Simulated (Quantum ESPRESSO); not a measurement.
# C (Diamond): phonons by level of theory, part 4 of 4

Wanted: the same phonon run on C (Diamond) at several levels.

Quantum ESPRESSO 7.5; DFT LDA, scalar-relativistic, plane waves, PseudoDojo norm-conserving pseudopotentials.

So far. Step 10 (Modes with the sum rule, PBE, PseudoDojo NC): With PBE and PseudoDojo NC the highest optical mode lies at 1290 cm⁻¹, -2.4 % from the first level, in a cell 3.0 % larger. Step 14 (Zone-centre response, PBEsol, PseudoDojo NC): The acoustic modes at Γ come out as far as 9.5 cm⁻¹ from zero, where they should vanish, a small numerical error; the Born charges miss their sum rule by 0.0027 e, which is good.

**15. Zone-centre analysis, PBEsol, PseudoDojo NC**

Level of this step: DFT PBEsol, scalar-relativistic, plane waves, PseudoDojo norm-conserving pseudopotentials (Quantum ESPRESSO).

dynmat.in

```
&input
   fildyn = 'g.dyn'
   asr = 'simple'
   fileig = 'dynmat.eig'
   lperm = .true.
/
```

On the command line:

```
$ dynmat.x -in dynmat.in > dynmat.out
```

Log:

```text
[banners, grids, parts of the stress and lines that vanish by symmetry left out]
[banner, memory and clock lines left out]
Program DYNMAT v.7.5

     Reading Dynamical Matrix from file g.dyn
     ...Force constants read
     ...epsilon and Z* read
     A direction for q was not specified:TO-LO splitting will be absent

     Polarizability (A^3 units)
     multiply by 0.384248 for Clausius-Mossotti correction
         4.309273   -0.000000    0.000000
         0.000000    4.309273    0.000000
[...]
IR activities are in (D/A)^2/amu units

# mode   [cm-1]    [THz]      IR
    1      0.00    0.0000    0.0000
    2      0.00    0.0000    0.0000
    3      0.00    0.0000    0.0000
    4   1305.42   39.1354    0.0000
    5   1305.42   39.1354    0.0000
    6   1305.42   39.1354    0.0000

Electronic dielectric permittivity tensor (relative, adimensional)
[...]
... with zone-center polar mode contributions
[...]
0.000000    5.807464    0.000000
         0.000000    0.000000    5.807464
```

Elapsed: 0.7 s, on 1 thread of Intel Xeon at 2.70GHz, shared host.

Unit eigenvectors of the mass-weighted matrix after the sum rule; no LO-TO term. Modes at Γ:

```
mode  frequency (cm⁻¹)  symmetry
   1               0.0  acoustic
   2               0.0  acoustic
   3               0.0  acoustic
   4            1305.4       T2g
   5            1305.4       T2g
   6            1305.4       T2g
```

With PBEsol and PseudoDojo NC the highest optical mode lies at 1305 cm⁻¹, -1.3 % from the first level, in a cell 1.8 % larger.

**16. A frozen mode, PBEsol, PseudoDojo NC**

The atoms are moved along one mode, by 0.015 Å at most in any Cartesian component, and the restoring forces give its frequency without the response code: a check of the response kernel of this functional.

frozen.in

```
&control
   calculation = 'scf'
   prefix = 'x'
   outdir = './tmp'
   pseudo_dir = './pseudo'
   tprnfor = .true.
/
&system
   ibrav = 0
   nat = 2
   ntyp = 1
   ecutwfc = 82.0
   occupations = 'fixed'
   nbnd = 6
/
&electrons
   conv_thr = 1.0d-11
   mixing_beta = 0.7
   electron_maxstep = 100
/
ATOMIC_SPECIES
 C      12.0110  C.upf
CELL_PARAMETERS angstrom
     0.000000000    1.779191130    1.779191130
     1.779191130    0.000000000    1.779191130
     1.779191130    1.779191130    0.000000000
ATOMIC_POSITIONS crystal
 C     -0.004215399   0.004215399   0.004215399
 C      0.254215399   0.245784601   0.245784601
K_POINTS automatic
 10 10 10 0 0 0
```

On the command line:

```
$ OMP_NUM_THREADS=1 mpirun -n 4 pw.x -nk 4 -in frozen.in > frozen.out
```

Log:

```text
[banners, grids, parts of the stress and lines that vanish by symmetry left out]
[banner, memory and clock lines left out]
Program PWSCF v.7.5

[...]
kinetic-energy cutoff     =      82.0000  Ry
     charge density cutoff     =     328.0000  Ry
     scf convergence threshold =      1.0E-11
[...]
Exchange-correlation= PBESOL
                           (   1   4  10   8   0   0   0)
[...]
8 Sym. Ops., with inversion, found ( 4 have fractional translation)
[...]
number of k points=   171
[...]
End of self-consistent calculation
[...]
highest occupied, lowest unoccupied level (ev):    13.9485   17.5620
!    total energy              =     -24.01574221 Ry
[...]
convergence has been achieved in   8 iterations
[...]
atom    1 type  1   force =    -0.04382588   -0.00000000    0.00000000
     atom    2 type  1   force =     0.04382588    0.00000000   -0.00000000
     Total force =     0.061979     Total SCF correction =     0.000001

     XML data file, charge density, pseudopotentials, collected wavefunctions
```

It took 8.2 s on 4 MPI ranks.

Read from the output:

```yaml
gap_on_the_k_mesh: 3.614 eV
frequency_from_the_forces: 1304 cm⁻¹
frequency_from_linear_response: 1305 cm⁻¹
```

The forces give 1304.1 cm⁻¹ against 1305.4 cm⁻¹ from linear response after the sum rule.

**17. The ladder**

Simple sum rule. Levels:

```
functional                  potentials  ecutwfc (Ry)    k mesh  volume (Å³/atom)  pressure (GPa)  gap (eV)  optical mode 1 (cm⁻¹)  optical mode 2 (cm⁻¹)  optical mode 3 (cm⁻¹)  mean ε∞  CPU time (s)
       LDA  PseudoDojo norm-conserving            82  10x10x10             5.534           -0.24     4.239                   1322                   1322                   1322    5.715          82.5
       PBE  PseudoDojo norm-conserving            82  10x10x10             5.699            -0.2     4.218                   1290                   1290                   1290    5.785          96.1
    PBEsol  PseudoDojo norm-conserving            82  10x10x10             5.632           -0.22     4.094                   1305                   1305                   1305    5.808         104.4
```

**18. Summary of results**

- space group after relaxation: Fd-3m
- volume per atom: 5.53 Å³
- gap on the k-mesh: 4.24 eV
- highest optical zone-centre mode (no LO-TO term): 1322 cm⁻¹
- mean high-frequency dielectric constant: 5.71
- imaginary optical modes at the zone centre, first level (no q mesh in this session): none
- highest listed optical mode, LDA with PseudoDojo NC: 1322 cm⁻¹
- highest listed optical mode, PBE with PseudoDojo NC: 1290 cm⁻¹
- highest listed optical mode, PBEsol with PseudoDojo NC: 1305 cm⁻¹

In words: Counted from their means, the levels span 2.9 % in volume and 2.4 % in the highest listed mode. Levels with a larger cell give a softer mode. At the LDA level the optical modes of C (Diamond) at the zone centre lie at 1322 cm⁻¹. These are harmonic frequencies at zero temperature: anharmonic shifts and linewidths and thermal expansion are left out.

Calculation against experiment:

```
                                      quantity  measured  LDA PseudoDojo norm-conserving, Quantum ESPRESSO  PBE PseudoDojo norm-conserving, Quantum ESPRESSO  PBEsol PseudoDojo norm-conserving, Quantum ESPRESSO
                        lattice constant a (Å)     3.567                                    3.538 (-0.8 %)                                    3.572 (+0.1 %)                                       3.558 (-0.2 %)
Raman mode, first-order diamond Raman … (cm⁻¹)    1332.9                                     1322 (-0.8 %)                                     1290 (-3.2 %)                                        1305 (-2.1 %)
```

Measured values from pmc:9553866 (2022) and pmc:7655941 (2020).

**Verdict.** The lattice constant a is off by -0.8 % at LDA PseudoDojo norm-conserving, Quantum ESPRESSO: fair agreement. Of the levels listed, nearest comes PBE PseudoDojo norm-conserving, Quantum ESPRESSO (+0.1 %). The Raman mode is off by -0.8 % at LDA PseudoDojo norm-conserving, Quantum ESPRESSO: good agreement. The grades are ours: good and fair within 0.7 and 1.5 % for the lattice constant a and 3 and 7 % for the Raman mode. 1 further measured lines are left out: they lack a usable label, or no computed mode of their label or degeneracy could be paired (by label, or within 15 % without labels). Zero-point motion and thermal expansion are not in the computed lattice constants and Raman mode.

[Host names and launcher messages were left out of these logs when they were recorded.]

[Logs are printed without paths, hosts, clocks, repeated set-up lines and the standing remarks that a program may print on its own settings, such as how far it seeks lower states.]

[Hosts, paths, dates, database ids (printed as entryN), source tags and the programs' standing remarks are cut or masked in the printed files.]
